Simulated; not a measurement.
# BAs (F-43m): modes against biaxial strain in the (001) plane

Wanted: the shifts of the zone-centre modes of BAs (F-43m) with strain.

Main program and level: unnamed code; DFT LDA, scalar-relativistic, plane waves, PAW; PAW set soft_1.

### Step 1. Starting point

The structure is cubic, space group F-43m (No. 216). The conventional cell has a = 4.777 Å, b = 4.777 Å, c = 4.777 Å, α = 90.00°, β = 90.00°, γ = 90.00°. Nearest to B lie 4 As at 2.07 Å. Nearest to As lie 4 B at 2.07 Å. Farther neighbours are not listed.

### Step 2. Relaxation

The cell and atoms are relaxed, since residual forces and stress would shift the frequencies.

Contents of input.yaml:

```yaml
crystal:
  lattice:
    - [0.0, 2.3885, 2.3885]
    - [2.3885, 0.0, 2.3885]
    - [2.3885, 2.3885, 0.0]
  atoms:
    - { symbol: B, position: [0.0, 0.0, 0.0] }
    - { symbol: As, position: [0.75, 0.75, 0.75] }
kpoints:
  mp_grid: { grid: [10, 10, 10] }
hamiltonian:
  xc: lda
  pseudopotentials: { kind: paw, paw: { folder: soft_1 }, xc_functional: pbe }
scf:
  occupations: { method: gaussian, width: 0.02 }
output:
  forces: true
  stress: true
  eigenvalues: true
relax:
  adjacent_minimum: "off"
  f_tol: 0.005
  max_steps: 80
  cell: { stress_tol: 0.05 }
```

On the command line:

```sh
> dft run input.yaml --threads 4 --pin off --max-ram 10240MiB --backend cpu --events-out ev --progress --plain --runs-dir out
```

Numbers of over 12 decimals in the logs are rounded to 6 here.

Log:

```text
Engine: dft, x86_64-unknown-linux-gnu
Pseudopotentials: kind: paw
Pseudopotential: B, paw, valence charge 3, recommended cutoff 420 eV (normal), soft_1/B.paw
Pseudopotential: As, paw, valence charge 15, recommended cutoff 420 eV (normal), soft_1/As.paw
Functional definition: SPW92
  exchange = slater_x
  correlation = pw_c
Crystal: 2 atoms, lattice volume = 27.252 Å³
Basis set: ecut = 420 eV, 531 PW (Γ)
Bands: 13, of which v1, the nominal top of the filled ones, is band 9 counted from 1 (8 counted from 0)
Symmetry: 24 space group operations
Space group: F-43m (ITA 216), of the structure as read, at distance tolerance 3.0e-5 Å
k-points: 47 of 1000 (time reversal used)
Non-local potential: B, projectors of the file, l = 0: 2, l = 1: 2, l = 2: 1
Non-local potential: As, projectors of the file, l = 0: 2, l = 1: 2, l = 2: 3, l = 3: 1
PAW form: soft (Blöchl's): semilocal exchange-correlation on the pseudo side does not see the compensation charge
PAW frozen core: B, regenerated for the run's functional, and the local potential with it (the file was generated under x = pbe(κ = 0.804, μ = 0.219515), c = pbe(β = 0.066725))
PAW frozen core: As, regenerated for the run's functional, and the local potential with it (the file was generated under x = pbe(κ = 0.804, μ = 0.219515), c = pbe(β = 0.066725))
PAW one-centre angular grid: B, 110 points (default); XC on 64 Gauss nodes
PAW one-centre angular grid: As, 590 points (default); XC on 64 Gauss nodes
Initial density: superposition of atomic densities (chi_scale 0.1, normalization cell, long waves kept (reshape's long-wave potential 0.00 eV rms))
Initial wavefunctions: pseudopotential atomic-orbital guess
Functional: x = slater, c = lda
SCF iter   1: F=—  HF=-4924.176126 eV  |F-HF|=—  |Δ(HF+E_count)|=         —  Δρ=7.48e-2  dr2=1.97e0  ethr=3.10e-3  ⟨swp⟩=5.7  Hψ=3445  notcnv=0
preconditioner: auto → none  [insulator: Δε(μ)=1.776 eV  Ē_g=12.423 eV  σ=0.020 eV  W_gap=1.00  n_scr=8 (ndim 8)  ℏωp=20.1 eV  f_vac=0.000  D(μ)=0.00/eV (n_scr^D=0)  ε∞_Penn≈3.6]
SCF iter   2: F=—  HF=-4923.572552 eV  |F-HF|=—  |Δ(HF+E_count)|=   6.04e-1  Δρ=2.49e-2  dr2=1.50e-1  ethr=3.10e-3  ⟨swp⟩=2.9  Hψ=1397  notcnv=0
SCF iter   3: F=—  HF=-4923.530083 eV  |F-HF|=—  |Δ(HF+E_count)|=   4.25e-2  Δρ=1.01e-2  dr2=1.90e-2  ethr=8.34e-4  ⟨swp⟩=2.1  Hψ=966  notcnv=0
SCF iter   4: F=—  HF=-4923.526539 eV  |F-HF|=—  |Δ(HF+E_count)|=   3.54e-3  Δρ=4.29e-3  dr2=3.90e-3  ethr=1.06e-4  ⟨swp⟩=2.7  Hψ=1172  notcnv=0
SCF iter   5: F=—  HF=-4923.525287 eV  |F-HF|=—  |Δ(HF+E_count)|=   1.25e-3  Δρ=1.03e-3  dr2=1.92e-4  ethr=2.17e-5  ⟨swp⟩=2.9  Hψ=1196  notcnv=0
SCF iter   6: F=—  HF=-4923.525253 eV  |F-HF|=—  |Δ(HF+E_count)|=   3.32e-5  Δρ=1.26e-4  dr2=2.39e-6  ethr=1.07e-6  ⟨swp⟩=2.2  Hψ=1041  notcnv=0
SCF iter   7: F=—  HF=-4923.525253 eV  |F-HF|=—  |Δ(HF+E_count)|=   2.84e-8  Δρ=6.70e-6  dr2=7.12e-9  ethr=5.56e-10  ⟨swp⟩=3.6  Hψ=2775  notcnv=0
SCF iter   8: F=-4923.525253 eV  HF=-4923.525253 eV  |F-HF|=4.55e-12  |Δ(HF+E_count)|=   1.27e-9  Δρ=3.28e-7  dr2=1.41e-11  ethr=3.96e-11  ⟨swp⟩=2.0  Hψ=1863  notcnv=0
SCF 1 converged in 8 iterations: F = -4923.525253 eV  dr2 = 1.41e-11
  greatest PAW one-centre occupation: 0.999 electrons in one spin orbital (limit 2), on the As atom at site 1 (counted from 0), in its partial waves of l = 2
relax step   1: F+E_penalty+E_count = -4923.52525330 eV  Δ(F+E_penalty+E_count) = +0.000e0 eV  max|allowed force component| = 2.712e-16 eV/Å  Δτ_max = 0.0000 Å  P = -3.962 GPa  Ω = 27.252 Å³  (8 SCF iters, dr2 threshold 1.00e-7 eV, accepted)
Crystal: 2 atoms, lattice volume = 26.690 Å³
Initial density: handed on by an earlier stage of this run
Initial wavefunctions: those handed on with the density
iter 1 solved again at ethr=2.43e-5 eV; its pass at ethr=3.10e-3 eV (dr2=4.38e-3 eV) is discarded
SCF iter   1: F=—  HF=-4923.536067 eV  |F-HF|=—  |Δ(HF+E_count)|=         —  Δρ=3.34e-3  dr2=4.41e-3  ethr=2.43e-5  ⟨swp⟩=1.1  Hψ=4139  notcnv=0
preconditioner: auto → none  [insulator: Δε(μ)=1.138 eV  Ē_g=12.506 eV  σ=0.020 eV  W_gap=1.00  n_scr=8 (ndim 8)  ℏωp=20.3 eV  f_vac=0.000  D(μ)=0.00/eV (n_scr^D=0)  ε∞_Penn≈3.6]
SCF iter   2: F=—  HF=-4923.534631 eV  |F-HF|=—  |Δ(HF+E_count)|=   1.44e-3  Δρ=7.97e-4  dr2=2.13e-4  ethr=2.43e-5  ⟨swp⟩=2.4  Hψ=975  notcnv=0
SCF iter   3: F=—  HF=-4923.534561 eV  |F-HF|=—  |Δ(HF+E_count)|=   7.01e-5  Δρ=2.69e-4  dr2=2.15e-5  ethr=1.18e-6  ⟨swp⟩=2.5  Hψ=924  notcnv=0
SCF iter   4: F=—  HF=-4923.534555 eV  |F-HF|=—  |Δ(HF+E_count)|=   5.65e-6  Δρ=7.99e-5  dr2=1.98e-6  ethr=1.20e-7  ⟨swp⟩=2.1  Hψ=1032  notcnv=0
SCF iter   5: F=-4923.534555 eV  HF=-4923.534555 eV  |F-HF|=2.07e-8  |Δ(HF+E_count)|=   5.17e-7  Δρ=1.75e-5  dr2=5.19e-8  ethr=1.11e-9  ⟨swp⟩=5.4  Hψ=2882  notcnv=0
SCF 2 converged in 5 iterations: F = -4923.534555 eV  dr2 = 5.19e-8
relax step   2: F+E_penalty+E_count = -4923.53455472 eV  Δ(F+E_penalty+E_count) = -9.301e-3 eV  max|allowed force component| = 4.626e-17 eV/Å  Δτ_max = 0.0000 Å  P = -1.101 GPa  Ω = 26.690 Å³  energy of the carried Pulay correction = +3.259e-4 eV  (5 SCF iters, dr2 threshold 2.00e-7 eV, accepted)
Crystal: 2 atoms, lattice volume = 26.480 Å³
iter 1 solved again at ethr=3.66e-6 eV; its pass at ethr=3.10e-3 eV (dr2=6.58e-4 eV) is discarded
SCF iter   1: F=—  HF=-4923.535598 eV  |F-HF|=—  |Δ(HF+E_count)|=         —  Δρ=1.29e-3  dr2=6.54e-4  ethr=3.66e-6  ⟨swp⟩=1.4  Hψ=3810  notcnv=0
preconditioner: auto → none  [insulator: Δε(μ)=1.115 eV  Ē_g=12.570 eV  σ=0.020 eV  W_gap=1.00  n_scr=8 (ndim 8)  ℏωp=20.4 eV  f_vac=0.000  D(μ)=0.00/eV (n_scr^D=0)  ε∞_Penn≈3.6]
SCF iter   2: F=—  HF=-4923.535383 eV  |F-HF|=—  |Δ(HF+E_count)|=   2.16e-4  Δρ=3.02e-4  dr2=2.97e-5  ethr=3.63e-6  ⟨swp⟩=2.0  Hψ=948  notcnv=0
SCF iter   3: F=—  HF=-4923.535373 eV  |F-HF|=—  |Δ(HF+E_count)|=   9.35e-6  Δρ=1.05e-4  dr2=3.17e-6  ethr=1.65e-7  ⟨swp⟩=2.4  Hψ=914  notcnv=0
SCF iter   4: F=—  HF=-4923.535373 eV  |F-HF|=—  |Δ(HF+E_count)|=   6.37e-7  Δρ=3.35e-5  dr2=3.53e-7  ethr=1.76e-8  ⟨swp⟩=2.1  Hψ=1035  notcnv=0
SCF iter   5: F=-4923.535372 eV  HF=-4923.535372 eV  |F-HF|=3.07e-9  |Δ(HF+E_count)|=   9.86e-8  Δρ=7.51e-6  dr2=1.04e-8  ethr=1.11e-9  ⟨swp⟩=5.0  Hψ=2810  notcnv=0
SCF 3 converged in 5 iterations: F = -4923.535372 eV  dr2 = 1.04e-8
relax step   3: F+E_penalty+E_count = -4923.53537246 eV  Δ(F+E_penalty+E_count) = -8.177e-4 eV  max|allowed force component| = 1.139e-16 eV/Å  Δτ_max = 0.0000 Å  P = +0.050 GPa  Ω = 26.480 Å³  energy of the carried Pulay correction = +4.495e-4 eV  (5 SCF iters, dr2 threshold 2.00e-7 eV, accepted)
Initial wavefunctions: pseudopotential atomic-orbital guess (no wavefunctions were taken with the density)
iter 1 solved again at ethr=4.95e-8 eV; its pass at ethr=3.10e-3 eV (dr2=8.91e-6 eV) is discarded
SCF iter   1: F=—  HF=-4923.534962 eV  |F-HF|=—  |Δ(HF+E_count)|=         —  Δρ=5.10e-5  dr2=1.07e-7  ethr=4.95e-8  ⟨swp⟩=3.0  Hψ=5176  notcnv=0
preconditioner: auto → none  [insulator: Δε(μ)=1.105 eV  Ē_g=12.569 eV  σ=0.020 eV  W_gap=1.00  n_scr=8 (ndim 8)  ℏωp=20.4 eV  f_vac=0.000  D(μ)=0.00/eV (n_scr^D=0)  ε∞_Penn≈3.6]
SCF iter   2: F=—  HF=-4923.534962 eV  |F-HF|=—  |Δ(HF+E_count)|=   2.49e-7  Δρ=2.60e-5  dr2=3.28e-8  ethr=5.93e-10  ⟨swp⟩=2.0  Hψ=930  notcnv=0
SCF iter   3: F=—  HF=-4923.534962 eV  |F-HF|=—  |Δ(HF+E_count)|=   2.05e-8  Δρ=6.27e-6  dr2=3.73e-9  ethr=1.82e-10  ⟨swp⟩=2.6  Hψ=803  notcnv=0
SCF iter   4: F=—  HF=-4923.534962 eV  |F-HF|=—  |Δ(HF+E_count)|=  1.90e-10  Δρ=1.21e-6  dr2=1.17e-10  ethr=2.07e-11  ⟨swp⟩=2.0  Hψ=1026  notcnv=0
SCF iter   5: F=-4923.534962 eV  HF=-4923.534962 eV  |F-HF|=4.55e-12  |Δ(HF+E_count)|=  4.64e-11  Δρ=2.80e-7  dr2=3.32e-12  ethr=1.00e-12  ⟨swp⟩=5.3  Hψ=2288  notcnv=0
SCF 4 converged in 5 iterations: F = -4923.534962 eV  dr2 = 3.32e-12
relax step   4: F+E_penalty+E_count = -4923.53496194 eV  Δ(F+E_penalty+E_count) = +4.105e-4 eV  max|allowed force component| = 1.168e-16 eV/Å  Δτ_max = 0.0000 Å  P = +0.030 GPa  Ω = 26.480 Å³  stress off target by 3.05e-2 GPa  SCF on the basis re-selected at this cell (its energy is not comparable with the rows above)  (5 SCF iters)
basis re-selected at this cell: Δ(F+E_penalty+E_count) = +4.105e-4 eV, ΔP = -0.019 GPa vs the last step (what re-selecting the basis moved, of the pressure what is left beyond the Pulay correction that the steps carried, after the strain that the cell walked since its last selection, with what the two solves' SCF thresholds leave and, on support functions, any second-order correction that the steps lacked; it is no m [...]
SCF converged after 5 iterations
Free energy (F): -4923.534962 eV
Harris-Foulkes:  -4923.534962 eV  (|F-HF|=4.55e-12)
Internal energy: -4923.534962 eV  (E = F + TS)
E sigma→0 (E₀):  -4923.534962 eV
Fermi energy:    11.416131 eV
--- Per-component energies (eV) ---
  E_band       = -217.307672
  E_kinetic    = 148.596175
  E_local      = -1936.323022  (includes V_loc(G=0)·N_el)
  E_nonlocal   = -380.006015
  E_hartree    = 1093.291974
  E_xc         = -103.486034
  E_vxc        = -113.376947  (∫ρ·V_xc dr)
  E_paw        = -2005.330855  (= ΣΔE_a)
  E_vpaw       = -122.781747  (= ΣTr[D̂ρ^β])
  E_aug_tail   = -0.000004  (compensation charges beyond the density's cutoff)
  E_ewald      = -1742.398245
  E_core_change = 2.121063  (= ΣΔE_core)
  E_smearing   = -0.000000  (= −TS)
  E_closure    = 0.000000  (closes the sum)
  Σ components = -4923.534962   (vs F -4923.534962, Δ=0.00e0)
--- Forces (eV/Å), atoms counted from 1 ---
  atom   1  B     -0.00000000     0.00000000     0.00000000
  atom   2  As     0.00000000     0.00000000     0.00000000
  max |Σ_I F_I| component: 2.84e-16 eV/Å
--- Stress (GPa, compression-positive) ---
        0.030487       0.000000       0.000000
        0.000000       0.030487       0.000000
        0.000000       0.000000       0.030487
  P = ⅓ Tr σ = 0.0305 GPa (0.305 kbar)
--- Band table (eV; the first three rows and the last of 47) ---
  k-point 0: bands = [... 5 lower, -4.7887, 10.8638, 10.8638, 10.8638, 14.1535, 14.1535, 14.1535, 15.8767]
  k-point 1: bands = [... 5 lower, -4.6210, 9.4565, 10.5528, 10.5528, 14.3424, 14.5618, 14.5618, 16.6913]
  k-point 2: bands = [... 5 lower, -4.1257, 7.0528, 9.9637, 9.9637, 14.1777, 15.2925, 15.2925, 18.2135]
  k-point 46: bands = [... 5 lower, -0.3715, 2.7436, 5.3306, 5.5883, 15.3778, 15.7239, 18.8422, 18.8445]
--- Relaxed structure (3 steps of the walk, 3 accepted, 1 SCFs on fresh bases) ---
  F+E_penalty+E_count = -4923.53496194 eV   max|allowed force component| = 1.168e-16 eV/Å   (the final SCF, on the basis selected at the relaxed cell)
  cell:  # Å, volume = 26.4799 Å³
    - [0, 2.365713, 2.365713]
    - [2.365713, 0, 2.365713]
    - [2.365713, 2.365713, 0]
  atoms:
    - { symbol: B, position: [0, 0, 0] }
    - { symbol: As, position: [0.75, 0.75, 0.75] }
```

It took 11 s on 4 threads of Intel Xeon at 2.50GHz (Skylake/Cascade Lake), shared host; peak memory 0.34 GiB; 20 s of CPU time.

Relaxation path:

| step | energy less that of the first step (eV) | largest force component (eV/Å) | pressure (GPa) | volume (Å³) |
| --- | --- | --- | --- | --- |
| 1 | 0.0000 | 0.0000 | -3.96 | 27.25 |
| 2 | -0.0093 | 0.0000 | -1.10 | 26.69 |
| 3 | -0.0101 | 0.0000 | 0.05 | 26.48 |
| 4* | -0.0097 | 0.0000 | 0.03 | 26.48 |

Relaxation steps marked * repeat the geometry before them on a plane-wave basis chosen anew for their cell, so energy and pressure can jump there.

The run keeps the 24 symmetry operations that it works with, so distortions that break them were not tested.

| conventional cell, symmetrised | before | after | change |
| --- | --- | --- | --- |
| a (Å) | 4.777 | 4.731 | -1.0 % |
| b (Å) | 4.777 | 4.731 | -1.0 % |
| c (Å) | 4.777 | 4.731 | -1.0 % |
| volume (Å³/atom) | 13.63 | 13.24 | -2.8 % |

The relaxed structure:

```xyz
2
Lattice="0.0000 2.3657 2.3657 2.3657 0.0000 2.3657 2.3657 2.3657 0.0000" Properties=species:S:1:pos:R:3 pbc="T T T"
B     0.0000    0.0000    0.0000
As    3.5486    3.5486    3.5486
```

This step gave:

```yaml
pressure: 0.03049 GPa
gap_on_the_k_mesh: 1.105 eV
volume_per_atom: 13.24 Å³
```

In this step the volume went from 13.63 to 13.24 Å³/atom.

### Step 3. Tight relaxation

Phonons need small forces and stress, so the relaxation is finished with tight tolerances on 12×12×12 k points.

input.yaml, the sections that differ from step 2:

```yaml
crystal:
  lattice:
    - [0.0, 2.365712656, 2.365712656]
    - [2.365712656, 0.0, 2.365712656]
    - [2.365712656, 2.365712656, 0.0]
  atoms:
    - { symbol: B, position: [0.0, 0.0, 0.0] }
    - { symbol: As, position: [0.75, 0.75, 0.75] }
kpoints:
  mp_grid: { grid: [12, 12, 12] }
scf:
  occupations: { method: fixed }
relax:
  adjacent_minimum: "off"
  f_tol: 0.001
  max_steps: 60
  cell: { stress_tol: 0.01 }
# hamiltonian, output: as in step 2
```

Log:

```text
[...]
Crystal: 2 atoms, lattice volume = 26.480 Å³
Basis set: ecut = 420 eV, 531 PW (Γ)
Bands: 13, of which v1, the nominal top of the filled ones, is band 9 counted from 1 (8 counted from 0)
Symmetry: 24 space group operations
[...]
k-points: 72 of 1728 (time reversal used)
[...]
k-point 71: bands = [... 5 lower, -0.3559, 2.8085, 5.1897, 5.4934, 16.0706, 16.8735, 17.6338, 18.0903]
--- Relaxed structure (2 steps of the walk, 2 accepted, 1 SCFs on fresh bases) ---
[...]
cell:  # Å, volume = 26.4838 Å³
    - [0, 2.365831, 2.365831]
    - [2.365831, 0, 2.365831]
    - [2.365831, 2.365831, 0]
  atoms:
    - { symbol: B, position: [0, 0, 0] }
    - { symbol: As, position: [0.75, 0.75, 0.75] }
[key lines of the parts left out:]
SCF converged after 5 iterations
Free energy (F): -4923.535284 eV
Fermi energy:    10.861210 eV
P = ⅓ Tr σ = 0.0091 GPa (0.091 kbar)
```

The job ended after 10 s (4 threads; peak memory 0.36 GiB).

Little changed from the start: no atom moved by 0.005 Å and no cell edge by 0.1 %.

This step gave:

* pressure: 0.009110 GPa
* gap on the k-mesh: 1.111 eV

The forces vanish by symmetry and the pressure is 0.009 GPa, within the tolerances set. The cell now holds 13.24 Å³/atom.

(Continued in part 2 of 3.)

[Logs are printed without paths, hosts, clocks, repeated set-up lines and the standing remarks that a program may print on its own settings, such as how far it seeks lower states.]

[Hosts, paths, dates, database ids (printed as entryN), source tags and the programs' standing remarks are cut or masked in the printed files.]
